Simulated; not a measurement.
# Si_C in C (Fd-3m), charge +1, part 2 of 2

Aim: the structure, spin and electronic states of Si_C in C (Fd-3m) with charge +1. The model is a cell of 128 host atoms with 1 C taken out and 1 Si put in.

Plane-wave PAW DFT, PBEsol; relaxation and single points of a defect supercell at fixed charge in a uniform background.

So far: The starting structure; Relaxing the atoms, PBEsol.

**3. Levels and charges at this geometry**

Level of this step: plane-wave PAW DFT, PBEsol; single point of a charged defect supercell on the structure relaxed with PBEsol; PAW set soft_1.

The relaxed structure is kept and the sampling changed to a 2×2×2 shifted mesh. This run also reports how far each state near the gap is spread, and the spin density at the nuclei.

The sampling is now a 2×2×2 shifted mesh.

Contents of qp1_M1.point/input.yaml:

```yaml
crystal:
  checkpoint: "../qp1_M1.relax.run"
  host: checkpoint
total_charge: 1
basis:
  ecutwfc: 420
  xc_grid: 2
hamiltonian:
  xc: pbesol
  pseudopotentials: { kind: paw, paw: { folder: soft_1 }, xc_functional: pbe }
kpoints:
  mp_grid: { grid: [2, 2, 2], shift: [0.5, 0.5, 0.5] }
magnetization:
  spin_polarized: true
  initial_magnetization: 1
  spin_locking: { lock_magnetization: hard }
scf:
  occupations: { method: fermi_dirac, width: 0.01 }
  max_iter: 60
output:
  forces: true
  eigenvalues: true
  charged_corrections:
    epsilon: 5.87
    static_epsilon: 5.87
    defect_position: [0.5, 0.5, 0.5]
  eigenstates: { localisation: true }
  populations: true
  efg: {}
  band_densities: [{ bands: [v1, v1] }, { bands: [c1, c1] }]
  write_density: true
  write_potential: true
  volumetric_format: npy
  elf: true
checkpoint:
  read: "../qp1_M1.relax.run"
  write: "../qp1_M1.point.run"
  compress: false
  write_wavefunctions: false
  write_every: 100000
```

The run is started by

```console
$ dft run input.yaml --threads 4 --pin off --max-ram 7536MiB --backend cpu --events-out ev --progress --plain --runs-dir out
```

Numbers of over 12 decimals in the logs are rounded to 6 here.

The log of the run:

```text
[...]
crystal.checkpoint: the structure is that of <dir>, a `relax` run, at its step 13: its result, under pbesol at a charge of 1 e; 128 atoms read, 0 with a starting moment; crystal.structure_sha256 for this input is
[...]
Crystal: 128 atoms, lattice volume = 718.100 Å³
Basis set: ecut = 420 eV, 14163 PW (Γ), exchange–correlation on 144×144×144 points (8 copies of the dense FFT grid, shifted against one another)
Bands: 384, of which v1, the nominal top of the filled ones, is band 256 counted from 1 (255 counted from 0)
Symmetry: 1 space group operations
[...]
k-points: 4 of 8 (time reversal used)
[...]
Stability of the state it starts from, as read at its close in the collinear treatment: not read negative (Ritz values of 1 − χ₀K, real part plus size of imaginary part, from 1.0 to 1.5, by its mixing steps under no symmetry); [...]
Starting moments: Σ|m| = 1 μB on 128 of 128 sites; this step starts from the density that it was given
[...]
iter 1 solved again at ethr=5.90e-6 eV; its pass at ethr=3.10e-3 eV (dr2=3.02e-2 eV) is discarded
[...]
SCF iter   7: F=-31957.374598 eV  HF=-31957.374598 eV  |F-HF|=3.13e-10  |Δ(HF+E_count)|=   4.72e-9  Δρ=2.38e-7 (↑2.23e-7 ↓2.38e-7)  dr2=7.33e-10  dr2_m=5.17e-11  M=1.000 μB ∫|m|=1.018 μB  ethr=3.26e-12  ⟨swp⟩=7.0  Hψ=12764  notcnv=0
SCF 1 converged in 7 iterations: F = -31957.374598 eV  dr2 = 7.33e-10
[...]
SCF converged after 7 iterations
[...]
Magnetization: 1.0000 μB (256.0000 up, 255.0000 down)
Absolute magnetization: 1.0176 μB (∫|ρ↑−ρ↓|, with the PAW one-centre terms)
[...]
Per-site moments (μB) at R_I (Å): [(0.00343429, 0.633735), (0.00433877, 0.633674), (0.00334623, 0.633259), [... 125 left out ...]
Free energy (F): -31957.374598 eV
[...]
Internal energy: -31957.373934 eV  (E = F + TS)
E sigma→0 (E₀):  -31957.374266 eV
Entropy (-TS):   -0.000664 eV (-0.005 meV/atom)
Fermi energy:    13.394117 (↑ 15.728046, ↓ 13.221152) eV
[...]
--- Forces (eV/Å), atoms counted from 1 ---
  atom   1  C      0.14654889    -0.03295462    -0.02044082
  atom   2  C     -0.14359907     0.03059635     0.02584497
  [... 50 atoms left out ...]
  atom  53  C      0.12341844    -0.05649985    -0.04281188
  atom  54  C     -0.14165562     0.03990823     0.02193006
  atom  55  C      0.14173407    -0.01248754    -0.03036274
  [... 5 atoms left out ...]
  atom  61  C      0.13770237    -0.03969101     0.00872897
  [... 16 atoms left out ...]
  atom  78  C     -0.25610706     0.11244287    -0.02184755
  [... 5 atoms left out ...]
  atom  84  C     -0.24514992     0.00824596     0.08638749
  atom  85  Si     0.19951168    -0.01036843     0.00840767
  atom  86  C     -0.15108001    -0.01266980    -0.02470152
  [... 6 atoms left out ...]
  atom  93  C      0.12154283    -0.06746673     0.00802624
  [... 23 atoms left out ...]
  atom 117  C      0.06056280    -0.00273590     0.00730625
  [... 11 atoms left out ...]
  max |Σ_I F_I| component: 5.39e-7 eV/Å
--- PAW observables at the nuclei: V_zz in 10²¹ V/m², potentials from the cell's mean, atoms counted from 1 ---
  [... 104 lines on atoms farther from the defect left out ...]
  atom  53  C  V_zz =    -0.185106   η = 0.1373   by run symmetry: allowed
            electrostatic potential = -419.224854 V   contact ρ = 860.010892 e/Å³   contact ρ_s (e/Å³): all electrons -0.008930, valence +0.004370
  atom  54  C  V_zz =    -2.844442   η = 0.0335   by run symmetry: allowed
[...]
atom  55  C  V_zz =    +0.083861   η = 0.5221   by run symmetry: allowed
[...]
atom  61  C  V_zz =    +0.085993   η = 0.5776   by run symmetry: allowed
[...]
atom  78  C  V_zz =    -3.108693   η = 0.0594   by run symmetry: allowed
[...]
atom  84  C  V_zz =    -3.103450   η = 0.0600   by run symmetry: allowed
[...]
atom  85  Si V_zz =    +1.093248   η = 0.5445   by run symmetry: allowed
[...]
atom  86  C  V_zz =    -3.346064   η = 0.0388   by run symmetry: allowed
[...]
atom  93  C  V_zz =    -0.402181   η = 0.3267   by run symmetry: allowed
[...]
atom 117  C  V_zz =    -0.356693   η = 0.1302   by run symmetry: allowed
[...]
--- Charged-cell corrections in eV (Makov–Payne, q = +1.000 e, ε = 5.870) ---
[...]
E_corr1          = +0.395605  (monopole, q²α_M/2εL)
[...]
--- Band table (eV; the first three rows and the last of 8) ---
[...]
[... further k-points left out ...]
--- Löwdin populations: 128 sites ---
  site symbol       q [e]    m [muB]
     0      C      3.9803     0.0050
     1      C      3.9799     0.0067
  [... 50 atoms left out ...]
    52      C      3.9750     0.0108
    53      C      4.2404     0.0437
    54      C      3.9743     0.0129
  [... 5 atoms left out ...]
    60      C      3.9743     0.0129
  [... 16 atoms left out ...]
    77      C      4.2517     0.0237
  [... 5 atoms left out ...]
    83      C      4.2514     0.0242
    84     Si      2.8374     0.0157
    85      C      4.2580     0.0078
  [... 6 atoms left out ...]
    92      C      3.9751     0.0072
  [... 23 atoms left out ...]
   116      C      3.9747     0.0094
  [... 11 atoms left out ...]
  spilling = 0.003331 (of n_electrons = 511.000000)
--- Band densities, each state counted as filled ---
  window                                       electrons  max residual (eV)  cut levels
  bands: [v1, v1]                    1.000000 + 1.000000             4.8e-5           0
  bands: [c1, c1]                    1.000000 + 1.000000             3.6e-4           0
```

Run time: 4.9 min. Hardware: 4 threads of Arm Neoverse V1, shared host; peak memory 5.5 GiB.

Under PBEsol at a 2×2×2 shifted mesh the largest force component on this structure is 0.26 eV/Å, so it isn't at rest in these settings.

States next to the filling edge at the first k-point, on the run's own zero (eigenstates.tsv). The participation number counts the atoms that a state is spread over, of 128; bands count from 0.

```csv
spin,band,energy (eV),occupation,participation,largest share on,share
down,248,12.196,1.00,101.1,C78,0.02
down,249,12.249,1.00,96.7,C54,0.03
down,250,12.359,1.00,58.9,C86,0.09
down,251,12.559,1.00,56.4,C78,0.07
down,252,12.653,1.00,59.7,C54,0.08
down,253,12.973,1.00,85.1,C86,0.05
down,254,13.470,0.00,106.9,C78,0.03
down,255,13.603,0.00,104.3,C54,0.04
down,256,18.116,0.00,110.2,Si85,0.02
down,257,18.122,0.00,112.3,Si85,0.02
down,258,18.143,0.00,114.3,Si85,0.03
up,250,12.347,1.00,58.3,C86,0.09
up,251,12.532,1.00,57.8,C78,0.06
up,252,12.612,1.00,62.9,C54,0.08
up,253,12.962,1.00,86.3,C86,0.05
up,254,13.446,1.00,109.0,C78,0.03
up,255,13.567,1.00,108.4,C54,0.03
up,256,18.105,0.00,109.9,Si85,0.02
up,257,18.113,0.00,112.2,Si85,0.02
up,258,18.132,0.00,114.3,Si85,0.03
up,259,18.149,0.00,120.4,C34,0.01
up,260,18.161,0.00,120.7,C117,0.01
```

Löwdin populations of the atoms near the centre, and their excess over far atoms of the same element, which can also hold differences between inequivalent host sites (the log counts sites from 0):

```csv
atom,distance from the centre (Å),electrons,excess
Si85,0.00,2.837,-
C86,1.72,4.258,0.278
C84,1.72,4.251,0.271
C78,1.73,4.252,0.272
C54,1.73,4.240,0.260
C61,2.55,3.974,-0.006
C55,2.55,3.974,-0.006
C93,2.55,3.975,-0.005
```

The atoms' spheres hold 0.64 of the 1 μB, none over 0.03 μB.

Contact couplings A = (2/3) μ0 ge μB gN μN ρs / (2S h), for each element's most abundant magnetic isotope:

```csv
atom,isotope,distance from the centre (Å),contact spin density (e/Å³),A (MHz)
Si85,29Si,0.00,-0.0284,3.7
C61,13C,2.55,-0.00912,-1.5
C55,13C,2.55,-0.00909,-1.5
C53,13C,2.55,-0.00893,-1.5
C31,13C,4.36,-0.00780,-1.3
C23,13C,4.36,-0.00716,-1.2
C29,13C,4.36,-0.00713,-1.2
C127,13C,6.15,-0.00667,-1.1
C121,13C,4.36,-0.00653,-1.1
C103,13C,4.36,-0.00651,-1.1
```

Spin density in the ac plane at fractional y = 0.500, through the centre, with atoms of C and Si within 0.45 Å of it.

Ten even steps from '0' (-0.01 × 1e-2 e/Å³) to '9' (2.20 × 1e-2 e/Å³), each cell a mean:
```
3410000110000011000001200000
2310000110000011000001210000
1210000010000001100000110000
0113320000110000111000011100
0014674000122100012210002331
1001354220012211001221000232
1200000341000012000001200000
1100000220000001100000100000
1100001111100001100000100000
0012200015751000011100011100
0014641004994000002320001331
1101464210364100000232200133
1210011241011001000001310001
0110000121000023200000110000
0100000011000025410000000000
0000000000000003310000000000
0001121000123200011330001221
1000112100012310012442100122
1200000110000022000113510000
1100000010000023100002530000
0100000010000013200001320000
0000000001100001110000111110
0001121000122100012210002343
2100112100011210001221001234
```
Columns run along a (10.1 Å), rows up along c (10.1 Å). Atoms in or near the plane, at fractional coordinates: C at (0.00, 0.00), C at (0.00, 0.25), C at (0.00, 0.50), C at (0.00, 0.75), C at (0.25, 0.00), C at (0.25, 0.25), C at (0.25, 0.50), C at (0.25, 0.75), C at (0.50, 0.00), C at (0.50, 0.24), Si at (0.50, 0.50), C at (0.50, 0.75), C at (0.75, 0.00), C at (0.75, 0.25) and more.

Valence density in the ac plane at fractional y = 0.500, through the centre, with atoms of C and Si within 0.45 Å of it. It is the smooth field of the valence electrons, not physical close to the nuclei.

Ten even steps from '0' (0.2 e/Å³) to '9' (1.7 e/Å³), each cell a mean:
```
9841127984112799411379941127
6841002674100268410026841002
3652001365200136520013652001
4665333466533346653234665323
8766688876667887666778766677
9853479984347999534799953479
9841137983102699411269941137
6741003673000257510026841002
3652001454200135531013652001
4665323456421135654334665323
8766678865542024556788766678
9953489984332001333699953479
9841137983101000111269941137
6741002674100122200026741002
3652001365200134420013652001
4665322466532235642223565322
8766677876667776655677766677
9853479985347999544799953479
9841127984113799421379941126
6741002674100378410026851002
3652001365200136520013652001
4665322466532246653223665322
8766677876667787666777766677
9853479985347999534799953479
```
Columns run along a (10.1 Å), rows up along c (10.1 Å). Atoms in or near the plane, at fractional coordinates: C at (0.00, 0.00), C at (0.00, 0.25), C at (0.00, 0.50), C at (0.00, 0.75), C at (0.25, 0.00), C at (0.25, 0.25), C at (0.25, 0.50), C at (0.25, 0.75), C at (0.50, 0.00), C at (0.50, 0.24), Si at (0.50, 0.50), C at (0.50, 0.75), C at (0.75, 0.00), C at (0.75, 0.25) and more.

Electrostatic potential energy in the ac plane at fractional y = 0.500, through the centre, with atoms of C and Si within 0.45 Å of it. With pseudopotentials it is smooth inside the atoms' cores, unlike the true potential.

Values in eV, 13 rows by 16 columns, each cell a mean:
```
-24   2  13  -1 -24   2  13  -1 -24   2  13  -1 -24   1  13  -1
  2  -4  11  11   3  -3  11  11   3  -4  11  12   3  -3  11  12
-14  -7   1 -23 -14  -7   2 -21 -17  -7   2 -20 -15  -7   1 -20
-34   1  11 -12 -32   3  12  -8 -32   0  12 -11 -33   0  12 -11
  2   2  13  12   1   5  11  10   5   1  12  12   3   2  12  12
 -6 -12   2 -11  -7  -3   0 -14  -6  -4   2 -10  -7 -11   1 -10
-37   1   8 -23 -36   4   6 -12  -8  -6  10 -18 -38  -1   9 -21
 -2   4  13  10  -2   5  13   6  -7  -2  12  11  -1   4  13  11
  0 -12   4   1   0 -12   5   3   4  -4   7   3   0 -12   4   1
-34   0   6 -27 -34   1   6 -27 -32  -1   5 -25 -33   0   6 -27
-12   4  13   7 -12   4  13   5 -15   2  13   6 -14   2  13   7
  2  -9   8   8   2  -9   8   8   2  -9   8   9   3  -9   8   8
-24  -2   3 -27 -25  -2   3 -27 -25  -3   3 -27 -24  -3   2 -27
```
Columns run along a (10.1 Å; values clipped at the 3rd and 97th percentile), rows up along c (10.1 Å). Atoms in or near the plane, at fractional coordinates: C at (0.00, 0.00), C at (0.00, 0.25), C at (0.00, 0.50), C at (0.00, 0.75), C at (0.25, 0.00), C at (0.25, 0.25), C at (0.25, 0.50), C at (0.25, 0.75), C at (0.50, 0.00), C at (0.50, 0.24), Si at (0.50, 0.50), C at (0.50, 0.75), C at (0.75, 0.00), C at (0.75, 0.25) and more.

From the caveats of place-levels on the PBEsol run of this state at a 2×2×2 shifted mesh, each cut to its opening words:

- charge +1 (1 μB): it parts from the run at its places by a charge that spreads by about 3.2 Å along one vector (1.4 Å or more is wide), by its potential at epsilon 5.87, taken [...]
- charge +1 (1 μB): a band-filling correction moves a carrier to the host's band edge, which changes its energy by -0.538 eV
- charge +1 (1 μB): its alignment with the host at atomic sites is doubtful: the mean over the far sites moves by +0.0570 eV from their farther parts to their nearer, more than [...]
- charge +1 (1 μB): its moments are held at its close (magnetization.spin_locking), by a field of 0.173 eV a Bohr magneton, and its energy and levels are of the state that this [...]

**4. What came out**

```
charge                                                                 : +1
total moment                                                           : 1.00 μB, locked in the input
energy gained in the first finished relaxation of this state as set up : 10.37 eV, from the randomly displaced start
largest displacement from the ideal sites                              : 0.19 Å
neighbours of Si85                                                     : C 1.72, C 1.72, C 1.72, C 1.73, C 2.55, C 2.55, C 2.55, C 2.55, C 2.55, C 2.55, C 2.56, C 2.56, C 2.56, C 2.56 Å
move of Si85 off its site                                              : 0.00 Å
states at the filling edge                                             : highest filled above lowest empty
```

At charge +1 the cell relaxes by 10.37 eV from its start (a figure that depends in part on that start) in its first finished relaxation; after the last one (PBEsol) atoms stand up to 0.19 Å from the ideal sites. place-levels (PBEsol) holds charge +1 at 1 μB, and puts (+1/0) at 0.00 eV (with band filling) above the valence top, with a gap of 4.02 eV. The energy fell by 10.372 eV from the randomly displaced start; against the sites as typed, C54 ends farthest off, by 0.19 Å, once the mean shift is taken out. Against a neutral run at the same places, place-levels reads the difference in charge as wide (3.18 Å where it is widest against the cell, wide from 1.42 Å); the carrier so read can be that of either run. Under PBEsol at a 2×2×2 shifted mesh, the highest filled level lies above the lowest empty one, over k-points or spin channels, under a smearing of 0.01 eV. Under PBEsol at a 2×2×2 shifted mesh, the place-levels run that reads this state adds a band-filling term of -0.54 eV, which it does where it finds carriers beyond a band edge of the host. Under PBEsol the spin or a carrier reads as spread out; as far as it is, those hyperfine couplings shrink as the cell grows and aren't those of a centre alone. What this leaves open: PBEsol makes the gap too small and tends to spread out bound carriers; force components of up to 0.26 eV/Å remain in a run at the final settings.

[Logs are printed without paths, hosts, clocks, repeated set-up lines and the standing remarks that a program may print on its own settings, such as how far it seeks lower states.]

[Hosts, paths, dates, database ids (printed as entryN), source tags and the programs' standing remarks are cut or masked in the printed files.]

[A defect's name tells the site on which it was built; relaxed atoms can leave that site.]

[For some hosts the program warned that the k-mesh of the response run may be too coarse for force constants and the static dielectric constant; such warnings are not shown here.]
